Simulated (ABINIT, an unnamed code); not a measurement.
An input for ABINIT 10.8.3.22 (patched build) (MgS (F-43m)):

```
acell 3*1.0 Angstrom
rprim 
  -0.000000000000 2.833120046800 2.833120046800
  2.833120046800 -0.000000000000 2.833120046800
  2.833120046800 2.833120046800 -0.000000000000
ntypat 2
znucl 12 16
natom 2
typat 1 2
xred 
  0.000000000000 0.000000000000 0.000000000000
  0.750000000000 0.750000000000 0.750000000000
pp_dirpath "pseudos"
pseudos "Mg.upf, S.upf"
ecut 38
ngkpt 6 6 6
nshiftk 1
shiftk 0.11 0.21 0.31
kptopt 3
chksymbreak 0
istwfk *1
occopt 1
irdwfk 1
optdriver 99
bs_calctype 1
mbpt_sciss 1.737 eV
bs_loband 6
nband 12
bs_exchange_term 1
bs_coulomb_term 21
bs_coupling 0
bs_algorithm 2
bs_freq_mesh 0 11 0.1 eV
zcut 0.15 eV
ecuteps 3
ecutwfn 19
inclvkb 2
mdf_epsinf 4.19
irdden 1
bs_haydock_niter 300
bs_haydock_tol -0.02 0
indata_prefix "in"
outdata_prefix "out"
tmpdata_prefix "tmp"
```

```sh
abinit run.abi > log
```

Question: Estimate wall time and host memory on 1 MPI rank of Arm Neoverse V2, shared host.

It took 6.5 min; on shared hardware allow 3.3 min to 13 min. Peak host memory was 0.81 GiB.

The kernel grows as the square of the matrix size, and full diagonalisation as its cube.

[Paths, hosts, dates, memory and timing lines, banners, echoed tables and standing remarks are left out of the program output.]

[Logs are printed without paths, hosts, clocks, repeated set-up lines and the standing remarks that a program may print on its own settings, such as how far it seeks lower states.]

[Runs of the session that timed out or met a known fault of the program may be left out.]

[Hosts, paths, dates, database ids (printed as entryN), source tags and the programs' standing remarks are cut or masked in the printed files.]

[G0W0 gaps are taken among the corrected bands and points alone; a level outside them can change the order at an edge.]

[Where the unnamed code stands beside ABINIT at settings called matched, ABINIT's density can come from a denser mesh and the files from another edition; pairs whose starting gaps differed by over 0.03 eV were left out, so agreement reads better than it is.]
